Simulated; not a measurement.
# InSe (P6_3/mmc): the dielectric response by several routes, part 2 of 2

Wanted: ε∞ of InSe (P6_3/mmc) from perturbation theory, a sum over states and the RPA step of G0W0, with cost.

Linear response on PBE, plane waves, PAW. Known limits of the many-body steps: not at the basis limit; no spin-orbit coupling; coarse k mesh.

So far. Step 2 (Response to a homogeneous field): One over ε∞ averages 0.12, well under the quarter of exact exchange in PBE0, which by this rule of thumb may open the gap too far. Step 3 (Independent-particle spectrum): The sum gives ε∞ = 8.78 and 12.13 without local fields.

The database entry behind the starting cell differs from later determinations by our own check (c about 1.7 % long), so it need not match the best structure at ambient conditions.

### Step 3. Independent-particle spectrum (continued)

Level of this step: independent-particle optics on PBE, plane waves, PAW.

The ε₂ has structure finer than the step of the table below, so its rows give means over 1 eV, whole bins alone (the curve runs from 0 to 25 eV). Peaks (eV: height): xx=yy 3.8: 18.7, 6.1: 9.60; zz 2.9: 18.3, 5.1: 8.43, 6.2: 8.07.

Independent particles, no local fields, Gaussian width 0.2 eV. ε₂ against photon energy; means over each step:

| photon energy (eV) | xx=yy | zz |
| --- | --- | --- |
| 1 | 0.206 | 2.72 |
| 2 | 1.50 | 3.45 |
| 3 | 6.45 | 14.4 |
| 4 | 16.5 | 7.82 |
| 5 | 8.47 | 7.17 |
| 6 | 8.42 | 6.72 |
| 7 | 4.30 | 3.40 |
| 8 | 2.52 | 2.90 |
| 9 | 1.99 | 2.44 |
| 10 | 1.54 | 1.69 |
| 11 | 0.915 | 1.24 |
| 12 | 0.602 | 0.973 |
| 13 | 0.506 | 0.716 |
| 14 | 0.471 | 0.561 |
| 15 | 0.405 | 0.468 |
| 16 | 0.371 | 0.465 |
| 17 | 0.341 | 0.448 |
| 18 | 0.343 | 0.513 |
| 19 | 0.457 | 0.459 |
| 20 | 0.274 | 0.212 |
| 21 | 0.309 | 0.293 |
| 22 | 0.210 | 0.226 |
| 23 | 0.217 | 0.228 |
| 24 | 0.195 | 0.221 |

The loss function has structure finer than the step of the table below, so its rows give means over 1 eV, whole bins alone (the curve runs from 0 to 25 eV). Peaks (eV: height): xx=yy 13.6: 2.19, 15.0: 2.20, 16.9: 1.47, 19.2: 1.46; zz 14.9: 1.90, 17.0: 1.47, 19.1: 2.12.

Independent particles, no local fields, Gaussian width 0.2 eV. The loss function by photon energy; means over each step:

| photon energy (eV) | xx=yy | zz |
| --- | --- | --- |
| 1 | 0.00220 | 0.0222 |
| 2 | 0.0110 | 0.0181 |
| 3 | 0.0234 | 0.0545 |
| 4 | 0.0530 | 0.137 |
| 5 | 0.119 | 0.127 |
| 6 | 0.112 | 0.146 |
| 7 | 0.148 | 0.226 |
| 8 | 0.236 | 0.340 |
| 9 | 0.348 | 0.327 |
| 10 | 0.400 | 0.496 |
| 11 | 0.537 | 0.646 |
| 12 | 1.11 | 0.905 |
| 13 | 1.84 | 1.31 |
| 14 | 2.03 | 1.76 |
| 15 | 2.03 | 1.78 |
| 16 | 1.34 | 1.23 |
| 17 | 1.27 | 1.26 |
| 18 | 0.698 | 0.908 |
| 19 | 1.10 | 1.52 |
| 20 | 0.710 | 0.724 |
| 21 | 0.713 | 0.656 |
| 22 | 0.523 | 0.554 |
| 23 | 0.411 | 0.432 |
| 24 | 0.348 | 0.398 |

### Step 4. RPA screening from the G0W0 run

G0W0 replaces the xc potential by the self-energy, built once from these orbitals. Only a window of levels is corrected, while the sums run over the empty bands that the input names.

This step: G0W0 on PBE, plane waves, PAW.

File input.yaml:

```yaml
crystal:
  lattice:
    - [4.05, 0.0, 0.0]
    - [-2.025, 3.5074028853, 0.0]
    - [0.0, 0.0, 16.93]
  atoms:
    - { symbol: In, position: [0.3333333333, 0.6666666667, 0.167295402] }
    - { symbol: In, position: [0.6666666667, 0.3333333333, 0.667295402] }
    - { symbol: In, position: [0.3333333333, 0.6666666667, 0.332704598] }
    - { symbol: In, position: [0.6666666667, 0.3333333333, 0.832704598] }
    - { symbol: Se, position: [0.3333333333, 0.6666666667, 0.5918148106] }
    - { symbol: Se, position: [0.6666666667, 0.3333333333, 0.0918148106] }
    - { symbol: Se, position: [0.3333333333, 0.6666666667, 0.9081851894] }
    - { symbol: Se, position: [0.6666666667, 0.3333333333, 0.4081851894] }
kpoints:
  mp_grid: { grid: [6, 6, 2] }
hamiltonian:
  xc: pbe
scf:
  occupations: { method: fixed }
gw:
  n_empty_bands: 904
  ecut_chi: 140.0
  qp_bands: [v2, c2]
  qp_kpoints: band_edges
  screening: { model: contour_deformation }
```

On the command line:

```sh
$ dft run input.yaml --threads 2 --pin off --max-ram 92160MiB --backend cuda --events-out ev --progress --plain --runs-dir out --devices 1 --max-vram 13GiB  # rebuilt from the run's record
```

Numbers of over 12 decimals in the logs are rounded to 6 here.

What it wrote:

```text
GPUs: using 1 of 1 available (devices: 1).
[...]
GPU FFT provider: cuFFT
GPU libraries: cuBLAS 13.8.2, cuFFT 12.4.0, cuSOLVER 12.3.4
Crystal: 8 atoms, lattice volume = 240.490 Å³
Basis set: ecut = 420 eV, 4701 PW (Γ)
Bands: 70, of which v1, the nominal top of the filled ones, is band 58 counted from 1 (57 counted from 0)
Symmetry: 24 space group operations
[...]
k-points: 14 of 72
[...]
3    59      8.7209   -11.0319    -3.6005   -14.7398  0.7207     8.8300     8.8283  root
[...]
13    57      5.3862   -15.8061     1.4225   -13.6259  0.7034     4.7118     4.6285  root
    13    58      5.3862   -15.8061     1.4225   -13.6259  0.7034     4.7118     4.6285  root
    13    59      8.7363    -6.7961    -3.4664   -10.1830  0.7332     8.6577     8.6568  root
    13    60      8.7363    -6.7961    -3.4664   -10.1830  0.7332     8.6577     8.6568  root
[key lines of the parts left out:]
SCF converged after 7 iterations
Free energy (F): -44271.810606 eV
Fermi energy:    6.917637 eV
```

It took 2.1 min on 1 × NVIDIA H100 80GB HBM3 (shared by 6 runs) with 2 threads of AMD EPYC 7R13 (Zen 3), shared host; peak memory 4.4 GiB; 3.5 min of CPU time.

Numbers from this step:

```yaml
bands_summed: 962
rpa_eps_infinity_on_this_mesh_eigenvalues: 8.082, 8.082, 34.17
plane_waves_in_the_screening_matrix: 897
g0w0_gap_on_the_mesh: 1.106 eV
k_of_the_valence_top: 0, 0, 0
k_of_the_conduction_bottom: 0, 0, 0
starting_gap_on_the_mesh: 0.3527 eV
least_direct_g0w0_gap_on_the_computed_points: 1.106 eV
```

The gap on the mesh goes from 0.35 eV to 1.11 eV, a correction of +0.75 eV. The program marks an edge row as in doubt. Between the two edge states, bare exchange in place of the xc potential would open the gap by 4.80 eV, and correlation takes back 4.04 eV.

Mean over the mesh in bins of 0.25 1/Å. Table of static inverse dielectric function, diagonal by length of q+G:

| length of q+G (Å⁻¹) | static inverse dielectric function, diagonal |
| --- | --- |
| 0.32 | 0.171 |
| 0.53 | 0.215 |
| 0.76 | 0.282 |
| 1.02 | 0.369 |
| 1.26 | 0.449 |
| 1.51 | 0.525 |
| 1.76 | 0.597 |
| 2.01 | 0.661 |
| 2.26 | 0.717 |
| 2.51 | 0.762 |
| 2.76 | 0.799 |
| 3.00 | 0.830 |
| 3.25 | 0.858 |
| 3.50 | 0.882 |
| 3.75 | 0.903 |
| 4.00 | 0.921 |
| 4.25 | 0.934 |
| 4.50 | 0.946 |
| 4.75 | 0.956 |
| 5.00 | 0.964 |
| 5.25 | 0.971 |
| 5.50 | 0.976 |
| 5.75 | 0.981 |
| 5.97 | 0.984 |

### Step 5. The values together

Times are wall times on 1 × NVIDIA H100 80GB HBM3 (shared by 6 runs) with 2 threads of AMD EPYC 7R13 (Zen 3), shared host, good to a factor of about two.

| method | mesh | ε∞, low | middle | high | mean | time |
| --- | --- | --- | --- | --- | --- | --- |
| perturbation theory (local fields and xc kernel) | 6×6×2 (response on 1536 points) | 8.13 | 8.13 | 9.14 | 8.47 | 2 min |
| sum over states (no local fields) | 6×6×2 | 8.78 | 8.78 | 12.13 | 9.89 | 4.2 min |
| RPA with local fields, on the GW mesh | 6×6×2 | 8.08 | 8.08 | 34.17 | 16.78 | 2.1 min |

### Step 6. Summary of results

```
perturbation theory (local fields and xc kernel) : 8.13, 8.13, 9.14
sum over states (no local fields)                : 8.78, 8.78, 12.13
RPA with local fields, on the GW mesh            : 8.08, 8.08, 34.17
```

Mean Born effective charge: In1 1.99, Se5 -1.99 e. Distinct peaks of the ε₂ (xx=yy) stand at 3.8 and 6.1 eV; the one at 3.8 eV is strongest. Distinct peaks of the loss function (xx=yy) stand at 13.6, 15.0, 16.9 and 19.2 eV; the one at 15 eV is strongest. The sum without local fields gives 9.89 in the mean against 8.47 by perturbation theory; local fields lower ε∞ and the xc kernel gives part of it back, though the sum also carries the error of its own mesh. The RPA values on the 6×6×2 mesh average 1.98 times those of perturbation theory (means 16.78 and 8.47, which can hide unlike anisotropies). Without the xc kernel RPA should lie a little lower; it lies higher here. Perturbation theory sums its response on a denser mesh of its own, so the coarser sum of the GW run is the likely cause. PBE usually puts the gap too low, which tends to raise ε∞. Ions are clamped, so the lattice part of the static constant is not in these numbers.

[Paths, hosts, dates, memory and timing lines, banners, echoed tables and standing remarks are left out of the program output.]

[Logs are printed without paths, hosts, clocks, repeated set-up lines and the standing remarks that a program may print on its own settings, such as how far it seeks lower states.]

[Runs of the session that timed out or met a known fault of the program may be left out.]

[Cells called generated may have been cut or substituted from an entry of the Crystallography Open Database or the Materials Project.]

[Hosts, paths, dates, database ids (printed as entryN), source tags and the programs' standing remarks are cut or masked in the printed files.]
